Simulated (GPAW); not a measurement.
# LiB (P6_3/mmc): the Li K absorption edge

What does one-electron theory with a core hole give for the Li K edge of LiB (P6_3/mmc)?

Method: X-ray absorption from dipole matrix elements to empty bands, plane-wave PAW LDA, in GPAW 26.7.0.

Report form: the programs' logs are mostly left out.

## 1. Starting point

The structure is hexagonal, space group P6_3/mmc (No. 194). Conventional cell: a = 4.010 Å, b = 4.010 Å, c = 3.095 Å, α = 90.00°, β = 90.00°, γ = 120.00°. Nearest to B lie 2 B at 1.55 Å and 9 Li at 2.32 to 2.78 Å. Li has 9 B at 2.32 to 2.78 Å and 6 Li at 2.78 Å nearest. Farther neighbours are not listed.

Coordinates:

```xyz
4
Lattice="4.0097 0.0000 0.0000 -2.0049 3.4725 0.0000 0.0000 0.0000 3.0954" Properties=species:S:1:pos:R:3 pbc="T T T"
B     0.0000    0.0000    2.3215
B     0.0000    0.0000    0.7738
Li    2.0049    1.1575    2.3215
Li    0.0000    2.3150    0.7738
```

## 2. The field without a hole

The ground state comes first: it tells whether the system has a gap, which decides how the excited electron is treated.

The input, scf.py:

```python
import numpy as np
from ase import Atoms
from ase.parallel import parprint, paropen
from gpaw import GPAW, PW, FermiDirac, Mixer, MixerDif, setup_paths
from gpaw.test import gen
setup_paths.insert(0, '.')
gen('Li', name='nch1s', xcname='LDA', corehole=(1, 0, 0), write_xml=True)
from gpaw.mpi import world
world.barrier()

atoms = Atoms('B2Li2',
    cell=[[4.00970383, 0, 0],
     [-2.00485191, 3.47250537, 0],
     [0, 0, 3.09538022]],
    scaled_positions=[[0, 0, 0.75],
     [0, 0, 0.25],
     [0.66666667, 0.33333333, 0.75],
     [0.33333333, 0.66666667, 0.25]],
    pbc=True)
atoms.calc = calc = GPAW(legacy_gpaw=True, mode=PW(500, force_complex_dtype=True), xc='LDA', setups={2: 'nch1s'},
    kpts={'size': (7, 7, 8), 'gamma': True}, occupations=FermiDirac(0.05),
    charge=0, mixer=Mixer(0.1, 5, 50), maxiter=150,
    convergence={'density': 0.0001, 'eigenstates': 1e-6}, txt='scf.txt')
energy = atoms.get_potential_energy() + calc.get_reference_energy()
ef = calc.get_fermi_level()
out = dict(energy=energy, fermi=ef, forces=atoms.get_forces().tolist())
parprint(f'all-electron energy {energy:.4f} eV, Fermi level {ef:.4f} eV')
ev = np.array([[calc.get_eigenvalues(k, s) for k in range(len(calc.get_ibz_k_points()))] for s in range(calc.get_number_of_spins())])
out['homo'], out['lumo'], out['counts'] = ev[ev < ef].max(), ev[ev > ef].min(), sorted(set((ev < ef).sum((0, 2)).tolist()))
out['filled'] = (ev[:, 0] < ef).sum(1).tolist()
import json
with paropen('out.json', 'w') as f:
    json.dump(out, f)
```

Run with:

```sh
> OMP_NUM_THREADS=1 mpirun -n 4 gpaw python scf.py
```

Wall time 6.7 s (4 MPI ranks of Intel Xeon 6975P-C (Granite Rapids), shared host); peak memory 0.19 GiB; 26 s of CPU time.

The mesh shows no gap, so the system is treated as a metal and the core electron is put at the Fermi level (neutral cell).

## 3. Spectrum without a core hole, Li atom 3

Without a hole the spectrum is the empty density of states of the right symmetry on the absorber, weighted by matrix elements. It needs only the small cell and serves as the baseline. The data set with a hole of occupation 0 only carries the core orbital.

The absorber has 3 B at 2.32 Å (trigonal planar, site symmetry -6m2).

The input, xas.py:

```python
import numpy as np
from ase import Atoms
from ase.parallel import parprint, paropen
from gpaw import GPAW, PW, FermiDirac, Mixer, MixerDif, setup_paths
from gpaw.test import gen
setup_paths.insert(0, '.')
gen('Li', name='nch1s', xcname='LDA', corehole=(1, 0, 0), write_xml=True)
from gpaw.mpi import world
world.barrier()

atoms = Atoms('B2Li2',
    cell=[[4.00970383, 0, 0],
     [-2.00485191, 3.47250537, 0],
     [0, 0, 3.09538022]],
    scaled_positions=[[0, 0, 0.75],
     [0, 0, 0.25],
     [0.66666667, 0.33333333, 0.75],
     [0.33333333, 0.66666667, 0.25]],
    pbc=True)
atoms.calc = calc = GPAW(legacy_gpaw=True, mode=PW(500, force_complex_dtype=True), xc='LDA', setups={2: 'nch1s'},
    kpts={'size': (10, 10, 11), 'gamma': True}, occupations=FermiDirac(0.1),
    charge=0, mixer=Mixer(0.1, 5, 50), maxiter=150,
    convergence={'density': 0.0001, 'eigenstates': 1e-6}, txt='scf.txt')
energy = atoms.get_potential_energy() + calc.get_reference_energy()
ef = calc.get_fermi_level()
out = dict(energy=energy, fermi=ef, forces=atoms.get_forces().tolist())
parprint(f'all-electron energy {energy:.4f} eV, Fermi level {ef:.4f} eV')
ev = np.array([[calc.get_eigenvalues(k, s) for k in range(len(calc.get_ibz_k_points()))] for s in range(calc.get_number_of_spins())])
out['homo'], out['lumo'], out['counts'] = ev[ev < ef].max(), ev[ev > ef].min(), sorted(set((ev < ef).sum((0, 2)).tolist()))
out['filled'] = (ev[:, 0] < ef).sum(1).tolist()

from ase.units import Ha
from gpaw.xas import dipole_matrix_elements
nb = int(calc.get_number_of_electrons() / 2) + 29
top = nb
nscf = calc.fixed_density(kpts={'size': (9, 9, 10), 'gamma': True},
    convergence={'eigenstates': 1.0}, txt='nscf.txt')
nscf.diagonalize_full_hamiltonian(nbands=nb)
cell = atoms.cell.array
ops = [cell.T @ U.T @ np.linalg.inv(cell.T) for U in nscf.wfs.kd.symmetry.op_scc]
E = np.arange(-25, 34, 0.1)
fwhm = np.interp(E, [4, 25], [0.9, 3.5])
Y, X, zero, highest = 0, 0, 1e9, 1e9
for spin in range(nscf.get_number_of_spins()):
    wfs = nscf.wfs
    mine = wfs.bd.get_slice()  # this rank's bands
    A = dipole_matrix_elements(wfs.setups[2])
    eps = np.zeros((wfs.kd.nibzkpts, nb))
    d = np.zeros((3, A.shape[1], wfs.kd.nibzkpts, nb), complex)
    for kpt in wfs.kpt_u:
        if kpt.s == spin and 2 in kpt.P_ani:
            eps[kpt.k, mine] = kpt.eps_n * Ha
            d[:, :, kpt.k, mine] = (kpt.weight * wfs.nspins / 2) ** 0.5 * np.inner(A, kpt.P_ani[2])
    world.sum(eps)
    world.sum(d)
    T = np.einsum('amkn,bmkn->abkn', d, d.conj()).real
    T = sum(np.einsum('ai,ijkn,bj->abkn', R, T, R) for R in ops) / len(ops)
    empty = eps > ef
    zero, highest = min(zero, eps[empty].min()), min(highest, eps[:, top - 1].min())
    lines = [(eps, T, empty)] if spin == 0 else lines + [(eps, T, empty)]
for eps, T, empty in lines:
    f = np.einsum('aakn->akn', T).reshape(3, -1)
    x = eps.ravel() - zero
    w = np.interp(x, E, fwhm) / 2.35482
    g = np.exp(-0.5 * ((E[:, None] - x) / w) ** 2) / (w * (2 * np.pi) ** 0.5)
    Y = Y + (f * empty.ravel()) @ g.T
    X = X + (f * ~empty.ravel()) @ g.T
out.update(E=E.round(2).tolist(), xas=Y.tolist(), xes=X.tolist(), zero=zero, valid=highest - zero, nk=len(eps), nb=nb)
for i in range(0, len(E), 10):
    parprint(f'{E[i]:7.2f}', *(f'{v:10.3e}' for v in Y[:, i]))
import json
with paropen('out.json', 'w') as f:
    json.dump(out, f)
```

Run with:

```sh
> OMP_NUM_THREADS=1 mpirun -n 4 gpaw python xas.py
```

Run time: 3 min. Hardware: 4 MPI ranks; peak memory 0.48 GiB.

The Li K spectrum, Li atom 3, no core hole (energy from the lowest empty level; intensity scaled to a mean of 1 over the first 20 eV; polarised curves are means over the symmetry-equivalent atoms):

| E (eV) | isotropic | ε ⊥ c | ε ∥ c |
| --- | --- | --- | --- |
| -2.00 | 0.00 | 0.00 | 0.00 |
| -1.25 | 0.00 | 0.00 | 0.00 |
| -0.50 | 0.02 | 0.01 | 0.02 |
| 0.25 | 0.17 | 0.15 | 0.21 |
| 1.00 | 0.18 | 0.14 | 0.26 |
| 1.75 | 0.26 | 0.17 | 0.43 |
| 2.50 | 0.30 | 0.22 | 0.46 |
| 3.25 | 0.55 | 0.50 | 0.64 |
| 4.00 | 0.83 | 0.84 | 0.81 |
| 4.75 | 1.12 | 1.11 | 1.14 |
| 5.50 | 1.13 | 1.11 | 1.18 |
| 6.25 | 1.00 | 0.96 | 1.08 |
| 7.00 | 0.82 | 0.89 | 0.69 |
| 7.75 | 0.74 | 0.94 | 0.34 |
| 8.50 | 0.93 | 1.09 | 0.62 |
| 9.25 | 1.00 | 0.95 | 1.12 |
| 10.00 | 0.93 | 0.65 | 1.47 |
| 10.75 | 1.21 | 0.73 | 2.16 |
| 11.50 | 1.76 | 1.21 | 2.86 |
| 12.25 | 2.10 | 1.75 | 2.81 |
| 13.00 | 2.11 | 2.14 | 2.05 |
| 13.75 | 1.93 | 2.24 | 1.31 |
| 14.50 | 1.63 | 2.02 | 0.86 |
| 15.25 | 1.34 | 1.73 | 0.56 |
| 16.00 | 1.08 | 1.43 | 0.36 |
| 16.75 | 0.82 | 1.08 | 0.28 |
| 17.50 | 0.66 | 0.82 | 0.35 |
| 18.25 | 0.65 | 0.72 | 0.51 |
| 19.00 | 0.72 | 0.74 | 0.68 |
| 19.75 | 0.78 | 0.78 | 0.77 |
| 20.50 | 0.80 | 0.81 | 0.80 |
| 21.25 | 0.78 | 0.78 | 0.79 |
| 22.00 | 0.74 | 0.71 | 0.78 |
| 22.75 | 0.67 | 0.63 | 0.76 |
| 23.50 | 0.63 | 0.56 | 0.76 |
| 24.25 | 0.61 | 0.53 | 0.78 |
| 25.00 | 0.62 | 0.53 | 0.81 |
| 25.75 | 0.64 | 0.55 | 0.83 |
| 26.50 | 0.65 | 0.57 | 0.82 |
| 27.25 | 0.66 | 0.59 | 0.80 |
| 28.00 | 0.65 | 0.59 | 0.78 |
| 28.75 | 0.65 | 0.59 | 0.76 |
| 29.50 | 0.63 | 0.58 | 0.73 |
| 30.25 | 0.60 | 0.56 | 0.70 |
| 31.00 | 0.58 | 0.53 | 0.67 |
| 31.75 | 0.56 | 0.52 | 0.63 |

Main maxima below 24 eV (height): 5.1 eV (1.15), 9.0 eV (1.02), 12.6 eV (2.14) and 20.5 eV (0.80). A K edge sees empty p states on the absorber.

The same matrix elements for filled bands give the Li K emission of Li atom 3 (ground-state approximation; energy from the lowest empty level, largest value 1):

| E (eV) | emission |
| --- | --- |
| -24.00 | 0.00 |
| -23.25 | 0.00 |
| -22.50 | 0.00 |
| -21.75 | 0.00 |
| -21.00 | 0.00 |
| -20.25 | 0.00 |
| -19.50 | 0.00 |
| -18.75 | 0.00 |
| -18.00 | 0.00 |
| -17.25 | 0.00 |
| -16.50 | 0.00 |
| -15.75 | 0.00 |
| -15.00 | 0.00 |
| -14.25 | 0.00 |
| -13.50 | 0.00 |
| -12.75 | 0.00 |
| -12.00 | 0.00 |
| -11.25 | 0.00 |
| -10.50 | 0.03 |
| -9.75 | 0.22 |
| -9.00 | 0.21 |
| -8.25 | 0.14 |
| -7.50 | 0.12 |
| -6.75 | 0.09 |
| -6.00 | 0.08 |
| -5.25 | 0.10 |
| -4.50 | 0.32 |
| -3.75 | 0.67 |
| -3.00 | 0.98 |
| -2.25 | 0.92 |
| -1.50 | 0.81 |
| -0.75 | 0.44 |
| 0.00 | 0.14 |
| 0.75 | 0.01 |
| 1.50 | 0.00 |
| 2.25 | 0.00 |
| 3.00 | 0.00 |

Emission maxima: -9.4 eV (0.26) and -2.8 eV (1.00).

## 4. Supercell without a hole, the energy reference

The photon energy needs a difference of total energies, so the cell and mesh of the coming hole run are first run without a hole.

Edit scf.py of step 2 so:

```diff
@@ -10,13 +10,21 @@
 
-atoms = Atoms('B2Li2',
-    cell=[[4.00970383, 0, 0],
-     [-2.00485191, 3.47250537, 0],
-     [0, 0, 3.09538022]],
-    scaled_positions=[[0, 0, 0.75],
-     [0, 0, 0.25],
-     [0.66666667, 0.33333333, 0.75],
-     [0.33333333, 0.66666667, 0.25]],
+atoms = Atoms('B6Li6',
+    cell=[[-2.00485191, 3.47250537, 3.09538022],
+     [-2.00485191, -3.47250537, 3.09538022],
+     [4.00970383, 0, 3.09538022]],
+    scaled_positions=[[0.25, 0.25, 0.25],
+     [0.58333333, 0.58333333, 0.58333333],
+     [0.91666667, 0.91666667, 0.91666667],
+     [0.08333333, 0.08333333, 0.08333333],
+     [0.41666667, 0.41666667, 0.41666667],
+     [0.75, 0.75, 0.75],
+     [0.25, 0.91666667, 0.58333333],
+     [0.58333333, 0.25, 0.91666667],
+     [0.91666667, 0.58333333, 0.25],
+     [0.41666667, 0.75, 0.08333333],
+     [0.75, 0.08333333, 0.41666667],
+     [0.08333333, 0.41666667, 0.75]],
     pbc=True)
-atoms.calc = calc = GPAW(legacy_gpaw=True, mode=PW(500, force_complex_dtype=True), xc='LDA', setups={2: 'nch1s'},
-    kpts={'size': (7, 7, 8), 'gamma': True}, occupations=FermiDirac(0.05),
+atoms.calc = calc = GPAW(legacy_gpaw=True, mode=PW(500, force_complex_dtype=True), xc='LDA', setups={6: 'nch1s'},
+    kpts={'size': (5, 5, 5), 'gamma': True}, occupations=FermiDirac(0.1),
     charge=0, mixer=Mixer(0.1, 5, 50), maxiter=150,
```

Run with:

```sh
> OMP_NUM_THREADS=1 mpirun -n 4 gpaw python scf.py
```

Wall time 14 s (4 MPI ranks); peak memory 0.25 GiB.

Reference energy: -5231.999 eV with the cores included.

## 5. Spectrum with XCH, Li atom 3

The holes are 5.1 Å apart. In GPAW the data set carries the hole's charge, so charge=0 means a charged cell and charge=-1 a neutral one. The excited electron is kept in the cell, where it fills the lowest empty states and screens the hole. After the field has converged, empty bands are computed with the density fixed and the dipole matrix elements are summed.

The input, xas.py:

```python
import numpy as np
from ase import Atoms
from ase.parallel import parprint, paropen
from gpaw import GPAW, PW, FermiDirac, Mixer, MixerDif, setup_paths
from gpaw.test import gen
setup_paths.insert(0, '.')
gen('Li', name='fch1s', xcname='LDA', corehole=(1, 0, 1), write_xml=True)
from gpaw.mpi import world
world.barrier()

atoms = Atoms('B6Li6',
    cell=[[-2.00485191, 3.47250537, 3.09538022],
     [-2.00485191, -3.47250537, 3.09538022],
     [4.00970383, 0, 3.09538022]],
    scaled_positions=[[0.25, 0.25, 0.25],
     [0.58333333, 0.58333333, 0.58333333],
     [0.91666667, 0.91666667, 0.91666667],
     [0.08333333, 0.08333333, 0.08333333],
     [0.41666667, 0.41666667, 0.41666667],
     [0.75, 0.75, 0.75],
     [0.25, 0.91666667, 0.58333333],
     [0.58333333, 0.25, 0.91666667],
     [0.91666667, 0.58333333, 0.25],
     [0.41666667, 0.75, 0.08333333],
     [0.75, 0.08333333, 0.41666667],
     [0.08333333, 0.41666667, 0.75]],
    pbc=True)
atoms.calc = calc = GPAW(legacy_gpaw=True, mode=PW(500, force_complex_dtype=True), xc='LDA', setups={6: 'fch1s'},
    kpts={'size': (5, 5, 5), 'gamma': True}, occupations=FermiDirac(0.1),
    charge=-1, mixer=Mixer(0.1, 5, 50), maxiter=150,
    convergence={'density': 0.0001, 'eigenstates': 1e-6}, txt='scf.txt')
energy = atoms.get_potential_energy() + calc.get_reference_energy()
ef = calc.get_fermi_level()
out = dict(energy=energy, fermi=ef, forces=atoms.get_forces().tolist())
parprint(f'all-electron energy {energy:.4f} eV, Fermi level {ef:.4f} eV')
ev = np.array([[calc.get_eigenvalues(k, s) for k in range(len(calc.get_ibz_k_points()))] for s in range(calc.get_number_of_spins())])
out['homo'], out['lumo'], out['counts'] = ev[ev < ef].max(), ev[ev > ef].min(), sorted(set((ev < ef).sum((0, 2)).tolist()))
out['filled'] = (ev[:, 0] < ef).sum(1).tolist()

from ase.units import Ha
from gpaw.xas import dipole_matrix_elements
nb = int(calc.get_number_of_electrons() / 2) + 80
top, nb = nb, nb + 8 + nb // 12
nscf = calc.fixed_density(kpts={'size': (6, 6, 6), 'gamma': True}, nbands=nb,
    convergence={'bands': top, 'eigenstates': 5e-3}, maxiter=60, txt='nscf.txt')
cell = atoms.cell.array
ops = [cell.T @ U.T @ np.linalg.inv(cell.T) for U in nscf.wfs.kd.symmetry.op_scc]
E = np.arange(-6, 34, 0.1)
fwhm = np.interp(E, [4, 25], [0.9, 3.5])
Y, X, zero, highest = 0, 0, 1e9, 1e9
for spin in range(nscf.get_number_of_spins()):
    wfs = nscf.wfs
    mine = wfs.bd.get_slice()  # this rank's bands
    A = dipole_matrix_elements(wfs.setups[6])
    eps = np.zeros((wfs.kd.nibzkpts, nb))
    d = np.zeros((3, A.shape[1], wfs.kd.nibzkpts, nb), complex)
    for kpt in wfs.kpt_u:
        if kpt.s == spin and 6 in kpt.P_ani:
            eps[kpt.k, mine] = kpt.eps_n * Ha
            d[:, :, kpt.k, mine] = (kpt.weight * wfs.nspins / 2) ** 0.5 * np.inner(A, kpt.P_ani[6])
    world.sum(eps)
    world.sum(d)
    T = np.einsum('amkn,bmkn->abkn', d, d.conj()).real
    T = sum(np.einsum('ai,ijkn,bj->abkn', R, T, R) for R in ops) / len(ops)
    empty = eps > ef
    zero, highest = min(zero, eps[empty].min()), min(highest, eps[:, top - 1].min())
    lines = [(eps, T, empty)] if spin == 0 else lines + [(eps, T, empty)]
for eps, T, empty in lines:
    f = np.einsum('aakn->akn', T).reshape(3, -1)
    x = eps.ravel() - zero
    w = np.interp(x, E, fwhm) / 2.35482
    g = np.exp(-0.5 * ((E[:, None] - x) / w) ** 2) / (w * (2 * np.pi) ** 0.5)
    Y = Y + (f * empty.ravel()) @ g.T
    X = X + (f * ~empty.ravel()) @ g.T
out.update(E=E.round(2).tolist(), xas=Y.tolist(), xes=X.tolist(), zero=zero, valid=highest - zero, nk=len(eps), nb=nb)
for i in range(0, len(E), 10):
    parprint(f'{E[i]:7.2f}', *(f'{v:10.3e}' for v in Y[:, i]))
import json
with paropen('out.json', 'w') as f:
    json.dump(out, f)
```

Run with:

```sh
> OMP_NUM_THREADS=1 mpirun -n 4 gpaw python xas.py
```

Run time: 76 s. Hardware: 4 MPI ranks; peak memory 0.54 GiB; 5 min of CPU time.

The Li K spectrum, Li atom 3, excited-electron core hole (neutral cell) (energy from the lowest empty level; intensity scaled to a mean of 1 over the first 20 eV; polarised curves are means over the symmetry-equivalent atoms):

| E (eV) | isotropic | ε ⊥ c | ε ∥ c |
| --- | --- | --- | --- |
| -2.00 | 0.00 | 0.00 | 0.00 |
| -1.25 | 0.00 | 0.00 | 0.00 |
| -0.50 | 0.06 | 0.03 | 0.11 |
| 0.25 | 0.37 | 0.19 | 0.73 |
| 1.00 | 0.47 | 0.32 | 0.77 |
| 1.75 | 0.81 | 0.57 | 1.31 |
| 2.50 | 1.23 | 1.05 | 1.60 |
| 3.25 | 2.01 | 2.31 | 1.42 |
| 4.00 | 2.39 | 2.46 | 2.26 |
| 4.75 | 1.25 | 1.16 | 1.43 |
| 5.50 | 1.04 | 1.05 | 1.02 |
| 6.25 | 0.91 | 1.03 | 0.66 |
| 7.00 | 0.93 | 1.05 | 0.70 |
| 7.75 | 1.23 | 1.18 | 1.31 |
| 8.50 | 1.43 | 1.08 | 2.14 |
| 9.25 | 1.49 | 1.01 | 2.45 |
| 10.00 | 1.52 | 1.38 | 1.81 |
| 10.75 | 1.66 | 1.91 | 1.18 |
| 11.50 | 1.55 | 1.93 | 0.78 |
| 12.25 | 1.17 | 1.50 | 0.51 |
| 13.00 | 0.84 | 1.06 | 0.40 |
| 13.75 | 0.63 | 0.79 | 0.33 |
| 14.50 | 0.51 | 0.64 | 0.25 |
| 15.25 | 0.41 | 0.52 | 0.18 |
| 16.00 | 0.34 | 0.41 | 0.19 |
| 16.75 | 0.35 | 0.36 | 0.32 |
| 17.50 | 0.43 | 0.39 | 0.51 |
| 18.25 | 0.53 | 0.47 | 0.67 |
| 19.00 | 0.61 | 0.54 | 0.75 |
| 19.75 | 0.65 | 0.59 | 0.77 |
| 20.50 | 0.65 | 0.58 | 0.78 |
| 21.25 | 0.61 | 0.53 | 0.78 |
| 22.00 | 0.57 | 0.47 | 0.78 |
| 22.75 | 0.55 | 0.44 | 0.77 |
| 23.50 | 0.55 | 0.44 | 0.76 |
| 24.25 | 0.56 | 0.46 | 0.75 |
| 25.00 | 0.57 | 0.50 | 0.72 |
| 25.75 | 0.57 | 0.53 | 0.67 |
| 26.50 | 0.57 | 0.55 | 0.63 |
| 27.25 | 0.57 | 0.56 | 0.59 |
| 28.00 | 0.56 | 0.56 | 0.56 |
| 28.75 | 0.55 | 0.55 | 0.54 |
| 29.50 | 0.53 | 0.53 | 0.52 |
| 30.25 | 0.50 | 0.51 | 0.49 |

Main maxima below 24 eV (height): 3.7 eV (2.59), 10.9 eV (1.67) and 20.1 eV (0.65). 

The total-energy difference is 57.05 eV. One term is added: -3.34 eV, since the hole is spin-paired here and a spin-polarised one costs that much less in the free atom (computed apart). The photon energy is then 53.70 eV. The tabulated edge of the element is 54.7 eV. The functional leaves an error in such absolute values: in the free atom LDA prices this hole 1.0 eV below PBE (computed apart), and PBE is itself good to a few eV.

[end of part 1 of 2]

[Logs are printed without paths, hosts, clocks, repeated set-up lines and the standing remarks that a program may print on its own settings, such as how far it seeks lower states.]

[Hosts, paths, dates, database ids (printed as entryN), source tags and the programs' standing remarks are cut or masked in the printed files.]

[Lists of maxima count a maximum above −3 eV only where it reaches 4 % of the highest in the window and stands out from its surroundings by 2 % of it (1.5 % where it reaches 55 %); shoulders and weaker maxima are passed over, and of the rest the first, up to two pre-edge ones and the few strongest are named.]
